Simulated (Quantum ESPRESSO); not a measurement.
# Angle-resolved view of monolayer ZrBrN, part 7 of 7

Wanted: the bands by layer, the work function or ionisation potential, and valence spectra of monolayer ZrBrN.

Quantum ESPRESSO 7.5; DFT, PBEsol, plane waves, ultrasoft GBRV pseudopotentials, scalar-relativistic.

So far. Step 2 (The crystal that the slab is cut from): At this level the gap is 1.60 eV on the k-mesh of the self-consistent run, which can miss the band edges.

## (9) Constant-energy maps

The bands are solved at chosen points on the fixed potential, and their plane-wave coefficients give each state's share by layer.

bands.in

```
&control
  calculation = 'bands'
  prefix = 'pes'
  outdir = './tmp'
  pseudo_dir = './pp'
  verbosity = 'high'
/
&system
  ibrav = 0
  nat = 6
  ntyp = 3
  ecutwfc = 40.0
  ecutrho = 200.0
  occupations = 'smearing'
  nbnd = 32
  smearing = 'fd'
  degauss = 0.00147
/
&electrons
  conv_thr = 3.6e-08
  mixing_beta = 0.3
  electron_maxstep = 120
  mixing_mode = 'local-TF'
  diago_full_acc = .true.
/
ATOMIC_SPECIES
Br 79.9040 br_pbesol_v1.4.uspp.F.UPF
Zr 91.2240 zr_pbesol_v1.uspp.F.UPF
N 14.0070 n_pbesol_v1.2.uspp.F.UPF
CELL_PARAMETERS angstrom
 3.599180460 -0.000000000 0.000000000
 -1.799590230 3.116981710 0.000000000
 0.000000000 0.000000000 21.555178570
ATOMIC_POSITIONS crystal
Br 0.000000000 0.000000000 0.650807710
Zr 0.333333330 0.666666670 0.559987440
N 0.666666670 0.333333330 0.539932020
N 0.333333330 0.666666670 0.460067980
Zr 0.666666670 0.333333330 0.440012560
Br 0.000000000 0.000000000 0.349192290
K_POINTS crystal
169
 0.29484950 -0.25810300 0.00000000 1
 0.35361210 -0.28748430 0.00000000 1
 0.41237460 -0.31686550 0.00000000 1
 0.47113710 -0.34624680 0.00000000 1
 -0.47010030 -0.37562810 0.00000000 1
 -0.41133780 -0.40500930 0.00000000 1
 ! [... 161 more points ...]
 -0.05876250 0.02938130 0.00000000 1
 0.00000000 0.00000000 0.00000000 1
```

The run is started by

```bash
$ OMP_NUM_THREADS=1 mpirun -n 4 pw.x -nk 4 -in bands.in > bands.out
```

What it wrote:

```text
[banner, memory and clock lines left out]
Program PWSCF v.7.5 starts

          URL

     Atomic positions and unit cell read from directory:
     ./tmp/pes.save/

     Message from routine setup:
     using ibrav=0 with symmetry is DISCOURAGED, use correct ibrav instead

     G-vector sticks info

     bravais-lattice index     =            0
     lattice parameter (alat)  =       6.8015  a.u.
     unit-cell volume          =    1631.8720 (a.u.)^3
     number of atoms/cell      =            6
     number of atomic types    =            3
     number of electrons       =        48.00
     number of Kohn-Sham states=           32
     kinetic-energy cutoff     =      40.0000  Ry
     charge density cutoff     =     200.0000  Ry
     Exchange-correlation= SLA  PW   PSX  PSC
                           (   1   4  10   8   0   0   0)

     celldm(1)=   6.801465  celldm(2)=   0.000000  celldm(3)=   0.000000
     celldm(4)=   0.000000  celldm(5)=   0.000000  celldm(6)=   0.000000

     crystal axes: (cart. coord. in units of alat)
               a(1) = (   1.000000  -0.000000   0.000000 )
               a(2) = (  -0.500000   0.866025   0.000000 )
               a(3) = (   0.000000   0.000000   5.988913 )

     reciprocal axes: (cart. coord. in units 2 pi/alat)
               b(1) = (  1.000000  0.577350 -0.000000 )
               b(2) = (  0.000000  1.154701 -0.000000 )
               b(3) = ( -0.000000 -0.000000  0.166975 )

     PseudoPot. # 1 for Br read from file:
     ./pp/br_pbesol_v1.4.uspp.F.UPF
     Pseudo is Ultrasoft + core correction, Zval =  7.0
     Generated by new atomic code, or converted to UPF format
     Using radial grid of  879 points,  6 beta functions with:
                l(1) =   0
                l(2) =   0
                l(3) =   1
                l(4) =   1
                l(5) =   2
                l(6) =   2
     Q(r) pseudized with  8 coefficients,  rinner =    1.200   1.200   1.200
                                                       1.200   1.200

     PseudoPot. # 2 for Zr read from file:
     ./pp/zr_pbesol_v1.uspp.F.UPF
     Pseudo is Ultrasoft + core correction, Zval = 12.0
     Generated by new atomic code, or converted to UPF format
     Using radial grid of  887 points,  6 beta functions with:
                l(1) =   0
                l(2) =   0
                l(3) =   1
                l(4) =   1
                l(5) =   2
                l(6) =   2
     Q(r) pseudized with  6 coefficients,  rinner =    1.200   1.200   1.200
                                                       1.200   1.200

     PseudoPot. # 3 for N  read from file:
     ./pp/n_pbesol_v1.2.uspp.F.UPF
     Pseudo is Ultrasoft + core correction, Zval =  5.0
     Generated by new atomic code, or converted to UPF format
     Using radial grid of  729 points,  4 beta functions with:
                l(1) =   0
                l(2) =   0
                l(3) =   1
                l(4) =   1
     Q(r) pseudized with  8 coefficients,  rinner =    0.900   0.900   0.900

     atomic species   valence    mass     pseudopotential
     Br                7.00    79.90400     Br( 1.00)
     Zr               12.00    91.22400     Zr( 1.00)
     N                 5.00    14.00700     N ( 1.00)

     12 Sym. Ops., with inversion, found

                                    s                        frac. trans.

      isym =  1     identity

 cryst.   s( 1) = (     1          0          0      )
                  (     0          1          0      )
                  (     0          0          1      )

 cart.    s( 1) = (  1.0000000  0.0000000  0.0000000 )
                  (  0.0000000  1.0000000  0.0000000 )
                  (  0.0000000  0.0000000  1.0000000 )

      isym =  2     180 deg rotation - cart. axis [1,0,0]

 cryst.   s( 2) = (     1          0          0      )
                  (    -1         -1          0      )
                  (     0          0         -1      )

 cart.    s( 2) = (  1.0000000 -0.0000000  0.0000000 )
                  (  0.0000000 -1.0000000  0.0000000 )
                  (  0.0000000  0.0000000 -1.0000000 )

      isym =  3     120 deg rotation - cryst. axis [0,0,1]

 cryst.   s( 3) = (     0          1          0      )
                  (    -1         -1          0      )
                  (     0          0          1      )

 cart.    s( 3) = ( -0.5000000 -0.8660254  0.0000000 )
                  (  0.8660254 -0.5000000  0.0000000 )
                  (  0.0000000  0.0000000  1.0000000 )

      isym =  4     120 deg rotation - cryst. axis [0,0,-1]

 cryst.   s( 4) = (    -1         -1          0      )
                  (     1          0          0      )
                  (     0          0          1      )

 cart.    s( 4) = ( -0.5000000  0.8660254  0.0000000 )
                  ( -0.8660254 -0.5000000  0.0000000 )
                  (  0.0000000  0.0000000  1.0000000 )

      isym =  5     180 deg rotation - cryst. axis [0,1,0]

 cryst.   s( 5) = (    -1         -1          0      )
[...]
cart.    s( 5) = ( -0.5000000 -0.8660254  0.0000000 )
[...]
isym =  6     180 deg rotation - cryst. axis [1,1,0]

 cryst.   s( 6) = (     0          1          0      )
[...]
cart.    s( 6) = ( -0.5000000  0.8660254  0.0000000 )
[...]
isym =  7     inversion

 cryst.   s( 7) = (    -1          0          0      )
[...]
cart.    s( 7) = ( -1.0000000 -0.0000000  0.0000000 )
[...]
isym =  8     inv. 180 deg rotation - cart. axis [1,0,0]

 cryst.   s( 8) = (    -1          0          0      )
[...]
cart.    s( 8) = ( -1.0000000  0.0000000  0.0000000 )
[...]
isym =  9     inv. 120 deg rotation - cryst. axis [0,0,1]

 cryst.   s( 9) = (     0         -1          0      )
[...]
cart.    s( 9) = (  0.5000000  0.8660254  0.0000000 )
[...]
isym = 10     inv. 120 deg rotation - cryst. axis [0,0,-1]

 cryst.   s(10) = (     1          1          0      )
[...]
cart.    s(10) = (  0.5000000 -0.8660254  0.0000000 )
[...]
isym = 11     inv. 180 deg rotation - cryst. axis [0,1,0]

 cryst.   s(11) = (     1          1          0      )
                  (     0         -1          0      )
                  (     0          0          1      )

 cart.    s(11) = (  0.5000000  0.8660254  0.0000000 )
                  (  0.8660254 -0.5000000  0.0000000 )
                  (  0.0000000  0.0000000  1.0000000 )

      isym = 12     inv. 180 deg rotation - cryst. axis [1,1,0]

 cryst.   s(12) = (     0         -1          0      )
[...]
Dynamical RAM for          h,s,v(r/c):       0.19 MB

     Dynamical RAM for          <psi|beta>:       0.04 MB

     Dynamical RAM for                 psi:       6.81 MB

     Dynamical RAM for                hpsi:       6.81 MB

     Dynamical RAM for                spsi:       6.81 MB

     Dynamical RAM for      wfcinit/wfcrot:       6.83 MB

     Dynamical RAM for           addusdens:      56.94 MB

     The potential is recalculated from file :
     ./tmp/pes.save/charge-density

     negative rho (up, down):  1.301E-01 0.000E+00
     Starting wfcs are   42 randomized atomic wfcs

     Band Structure Calculation
     Davidson diagonalization with overlap

     Computing kpt #:     1  of    43 on this pool

     Computing kpt #:     2  of    43 on this pool

     Computing kpt #:     3  of    43 on this pool

     Computing kpt #:     4  of    43 on this pool

     Computing kpt #:     5  of    43 on this pool

     Computing kpt #:     6  of    43 on this pool

     Computing kpt #:     7  of    43 on this pool

     Computing kpt #:     8  of    43 on this pool

     Computing kpt #:     9  of    43 on this pool

     Computing kpt #:    10  of    43 on this pool

     Computing kpt #:    11  of    43 on this pool

     Computing kpt #:    12  of    43 on this pool

     Computing kpt #:    13  of    43 on this pool

     Computing kpt #:    14  of    43 on this pool

     Computing kpt #:    15  of    43 on this pool

     Computing kpt #:    16  of    43 on this pool
     c_bands:  1 eigenvalues not converged

[...]
c_bands:  1 eigenvalues not converged

[...]
Computing kpt #:    36  of    43 on this pool

     Computing kpt #:    37  of    43 on this pool
     c_bands:  1 eigenvalues not converged

     Computing kpt #:    38  of    43 on this pool
     c_bands:  1 eigenvalues not converged

     Computing kpt #:    39  of    43 on this pool

     Computing kpt #:    40  of    43 on this pool

     Computing kpt #:    41  of    43 on this pool

     Computing kpt #:    42  of    43 on this pool

     Computing kpt #:    43  of    43 on this pool

     ethr =  7.50E-11,  avg # of iterations = 80.2

     End of band structure calculation

          k = 0.2948-0.1278 0.0000 (  6978 PWs)   bands (ev):

   -47.5428 -47.5006 -26.0032 -25.8895 -25.6695 -25.6449 -25.5381 -25.4964
   -13.8329 -13.7786 -12.3152 -11.9651  -4.1384  -3.5197  -3.2817  -3.0156
    -2.7469  -2.2124  -1.8939  -1.4171  -1.2346  -0.9215  -0.5665  -0.0366
     3.5555   3.8687   4.3828   4.6965   5.5945   5.8932   6.3087   6.6114

          k = 0.3536-0.1278 0.0000 (  6977 PWs)   bands (ev):

   -47.5355 -47.4993 -26.0206 -25.9473 -25.6938 -25.6512 -25.5538 -25.5055
   -13.7273 -13.6922 -12.2245 -11.8998  -4.2094  -3.4279  -3.2756  -2.9925
    -2.9295  -2.4445  -1.6404  -1.4332  -1.1830  -1.0256  -0.7006  -0.1364
     3.5820   4.0429   4.4371   4.7305   5.4532   5.6449   6.2379   6.5978

          k = 0.4124-0.1278 0.0000 (  6970 PWs)   bands (ev):

   -47.5285 -47.4988 -26.0403 -25.9939 -25.7158 -25.6506 -25.5716 -25.5163
   -13.6381 -13.6137 -12.1310 -11.8450  -4.2965  -3.3409  -3.2561  -3.1378
    -2.9013  -2.5185  -1.5782  -1.5080  -1.2572  -0.8941  -0.7801  -0.2089
     3.4792   4.1152   4.3856   4.7665   5.2768   5.5931   6.0216   6.5839

          k = 0.4711-0.1278 0.0000 (  6977 PWs)   bands (ev):

   -47.5222 -47.4989 -26.0546 -26.0259 -25.7394 -25.6466 -25.5876 -25.5278
   -13.5690 -13.5507 -12.0427 -11.8060  -4.3706  -3.4120  -3.2363  -3.0575
    -2.8070  -2.5532  -1.7547  -1.5583  -1.3522  -0.8823  -0.6474  -0.2373
     3.1418   4.0161   4.4696   4.8414   5.2722   5.5112   5.9699   6.4107

          k =-0.4701-0.7052 0.0000 (  6981 PWs)   bands (ev):

[...]
k =-0.4113-0.7052 0.0000 (  6985 PWs)   bands (ev):

[...]
k =-0.3526-0.7052 0.0000 (  6970 PWs)   bands (ev):

[...]
k =-0.2938-0.7052 0.0000 (  6963 PWs)   bands (ev):

[...]
k =-0.2351-0.7052 0.0000 (  6973 PWs)   bands (ev):

[...]
k =-0.1763 0.4496 0.0000 (  6974 PWs)   bands (ev):

[...]
k =-0.1175 0.4496 0.0000 (  6973 PWs)   bands (ev):

[...]
k =-0.0588 0.4496 0.0000 (  6988 PWs)   bands (ev):

[...]
k = 0.0000 0.4496 0.0000 (  6964 PWs)   bands (ev):

[...]
k = 0.2948-0.0690 0.0000 (  6967 PWs)   bands (ev):

[...]
k = 0.3536-0.0690 0.0000 (  6969 PWs)   bands (ev):

[...]
k = 0.4124-0.0690 0.0000 (  6961 PWs)   bands (ev):

[...]
k = 0.4711-0.0690 0.0000 (  6973 PWs)   bands (ev):

[...]
k =-0.4701-0.6464 0.0000 (  6968 PWs)   bands (ev):

[...]
k =-0.4113-0.6464 0.0000 (  6983 PWs)   bands (ev):

[...]
k =-0.3526-0.6464 0.0000 (  6987 PWs)   bands (ev):

[...]
k =-0.2938-0.6464 0.0000 (  6989 PWs)   bands (ev):

[...]
k =-0.2351-0.6464 0.0000 (  6970 PWs)   bands (ev):

[...]
k =-0.1763-0.6464 0.0000 (  6986 PWs)   bands (ev):

[...]
k =-0.1175 0.5083 0.0000 (  6984 PWs)   bands (ev):

[...]
k =-0.0588 0.5083 0.0000 (  6999 PWs)   bands (ev):

[...]
k = 0.0000 0.5083 0.0000 (  7002 PWs)   bands (ev):

[...]
k = 0.2948-0.0103 0.0000 (  6955 PWs)   bands (ev):

[...]
k = 0.3536-0.0103 0.0000 (  6959 PWs)   bands (ev):

[...]
k = 0.4124-0.0103 0.0000 (  6971 PWs)   bands (ev):

[...]
k = 0.4711-0.0103 0.0000 (  6963 PWs)   bands (ev):

[...]
k =-0.4701-0.5876 0.0000 (  6966 PWs)   bands (ev):

[...]
k =-0.4113-0.5876 0.0000 (  6991 PWs)   bands (ev):

[...]
k =-0.3526-0.5876 0.0000 (  6993 PWs)   bands (ev):

[...]
k =-0.2938-0.5876 0.0000 (  6997 PWs)   bands (ev):

[...]
k =-0.2351-0.5876 0.0000 (  6985 PWs)   bands (ev):

[...]
k =-0.1763-0.5876 0.0000 (  6983 PWs)   bands (ev):

[...]
k =-0.1175-0.5876 0.0000 (  6990 PWs)   bands (ev):

[...]
k =-0.0588-0.5876 0.0000 (  6997 PWs)   bands (ev):

[...]
k = 0.0000 0.5671 0.0000 (  6998 PWs)   bands (ev):

[...]
k = 0.2948 0.0485 0.0000 (  6960 PWs)   bands (ev):

[...]
k = 0.3536 0.0485 0.0000 (  6973 PWs)   bands (ev):

[...]
k = 0.4124 0.0485 0.0000 (  6964 PWs)   bands (ev):

[...]
k = 0.4711 0.0485 0.0000 (  6968 PWs)   bands (ev):

[...]
k =-0.4701-0.5289 0.0000 (  6962 PWs)   bands (ev):

[...]
k =-0.4113-0.5289 0.0000 (  6978 PWs)   bands (ev):

[...]
k =-0.3526-0.5289 0.0000 (  6983 PWs)   bands (ev):

[...]
-2.5802  -2.3918  -2.3434  -1.8644  -1.6229  -1.1479  -0.9109   0.0897
     2.1861   3.3058   4.9390   5.0301   5.4923   5.6597   6.3392   6.4449

          k =-0.2938-0.5289 0.0000 (  6993 PWs)   bands (ev):

   -47.5098 -47.5025 -26.0317 -26.0197 -25.8453 -25.6875 -25.5857 -25.5532
   -13.4625 -13.4604 -11.8578 -11.7776  -3.9267  -3.6687  -3.2563  -2.8877
    -2.5734  -2.4290  -2.4151  -1.8038  -1.5819  -1.1479  -0.9103   0.0742
     2.2155   3.3304   4.9195   5.0401   5.4567   5.6410   6.3397   6.4964

          k =-0.2351-0.5289 0.0000 (  6973 PWs)   bands (ev):

   -47.5128 -47.5011 -26.0406 -26.0264 -25.8194 -25.6721 -25.5945 -25.5452
   -13.4800 -13.4773 -11.9012 -11.7733  -4.1128  -3.5390  -3.2518  -2.9219
[... further rows ...]
```

It took 96 s on 4 MPI ranks of AMD EPYC 9R45, shared host; 6.4 min of CPU time.

A(k, E = -0.30 eV), top over kx and ky. Zero: valence-band maximum; centre [0, 0, 0]; axes [1, 0, 0], [0, 1, 0].

Values in eV⁻¹, 12 rows by 16 columns, each cell a mean:
```
0.27 0.14 0.09 0.08 0.08 0.08 0.09 0.10 0.10 0.09 0.08 0.08 0.08 0.09 0.14 0.27
0.34 0.15 0.08 0.08 0.09 0.08 0.08 0.08 0.08 0.08 0.08 0.09 0.08 0.08 0.15 0.34
0.20 0.13 0.09 0.08 0.08 0.09 0.11 0.12 0.12 0.11 0.09 0.08 0.08 0.09 0.13 0.20
0.13 0.10 0.08 0.09 0.12 0.18 0.28 0.31 0.31 0.28 0.18 0.12 0.09 0.08 0.10 0.13
0.09 0.08 0.08 0.11 0.17 0.35 0.47 0.47 0.47 0.47 0.35 0.17 0.11 0.08 0.08 0.09
0.08 0.08 0.08 0.13 0.29 0.46 0.47 0.70 0.70 0.47 0.46 0.29 0.13 0.08 0.08 0.08
0.08 0.08 0.08 0.13 0.29 0.46 0.47 0.70 0.70 0.47 0.46 0.29 0.13 0.08 0.08 0.08
0.09 0.08 0.08 0.11 0.17 0.35 0.47 0.47 0.47 0.47 0.35 0.17 0.11 0.08 0.08 0.09
0.13 0.10 0.08 0.09 0.12 0.18 0.28 0.31 0.31 0.28 0.18 0.12 0.09 0.08 0.10 0.13
0.20 0.13 0.09 0.08 0.08 0.09 0.11 0.12 0.12 0.11 0.09 0.08 0.08 0.09 0.13 0.20
0.34 0.15 0.08 0.08 0.09 0.08 0.08 0.08 0.08 0.08 0.08 0.09 0.08 0.08 0.15 0.34
0.27 0.14 0.09 0.08 0.08 0.08 0.09 0.10 0.10 0.09 0.08 0.08 0.08 0.09 0.14 0.27
```
Columns: kx (Å⁻¹) from -1.23 to 1.23; rows upwards: ky (Å⁻¹) from -1.23 to 1.23.

A(k, E = -0.80 eV), top over kx and ky. Zero: valence-band maximum; centre [0, 0, 0]; axes [1, 0, 0], [0, 1, 0].

Ten even steps from '_' (0.08 eV⁻¹) to '@' (2.12 eV⁻¹):
```
........__________......::......__________........
........____________..........____________........
......______________..........______________......
......______________..........______________......
........____________....::....____________........
::........________......::......________........::
..::::..................::..................::::..
........................::........................
..........::::......::--==--::......::::..........
____........::::::--==++++++==--::::::........____
________........--==++**##**++==--........________
________........--++**@@@@@@**++--........________
__________......--**##@@**@@##**--......__________
________........--++**@@@@@@**++--........________
________........--==++**##**++==--........________
____........::::::--==++++++==--::::::........____
..........::::......::--==--::......::::..........
........................::........................
..::::..................::..................::::..
::........________......::......________........::
........____________....::....____________........
......______________..........______________......
......______________..........______________......
........____________..........____________........
........__________......::......__________........
```
Columns: kx (Å⁻¹) from -1.23 to 1.23; rows upwards: ky (Å⁻¹) from -1.23 to 1.23.

Levels are drawn here with a half width of 0.2 eV, so heights of A(k,E) don't compare between steps with other widths.

In the map at -0.30 eV the intensity peaks 0.00 Å⁻¹ from the map's centre (the map runs past the first zone), and 15 % of the points pass 30 % of that peak; the grid step of 0.10 Å⁻¹ is coarse against sharp contours.

## (10) What came out

| Property | Result |
| --- | --- |
| ionisation potential | 6.22 eV |
| electron affinity (Kohn–Sham) | 4.58 eV |
| Zr 4d centre of the filled part above −10 eV, from the plotted curve, layer 3 | -3.03 eV |

What this shows: The valence top of monolayer ZrBrN lies 6.22 eV below the vacuum and the lowest empty level 4.58 eV. The gap on the path is indirect, from a point between K and Γ to K. At 21.2 eV the valence spectrum has its highest listed peaks within 10.8 eV at 1.8 eV (Br 4p) and 3.6 eV (mixed, Zr 4d leading). At 1486.7 eV the valence spectrum has its highest listed peaks within 13 eV at 1.8 eV (Br 4p), 3.5 eV (Br 4p) and 12.6 eV (N 2s), and the deeper Zr 4p line at 26.2 eV is higher still (without the spin–orbit splitting that a measurement shows). The shell named is the one with most of the intensity, cross sections included, not always the one with most states there. In the main run, from 1486.7 eV towards hard X-rays the Br 4s share grows by 13 points, as its cross section falls more slowly with photon energy than those of the shells it gains on. The structure comes from a computed Materials Project entry, not from a measurement. The affinity uses the Kohn–Sham gap, which is too small, so the true affinity is lower and the true ionisation potential usually higher.

[Logs are printed without paths, hosts, clocks, repeated set-up lines and the standing remarks that a program may print on its own settings, such as how far it seeks lower states.]

[Hosts, paths, dates, database ids (printed as entryN), source tags and the programs' standing remarks are cut or masked in the printed files.]

[Maps of the electrostatic potential energy from the unnamed code leave out the sawtooth potential of an applied field or a dipole correction, so their vacuum need not be flat; work functions include it.]
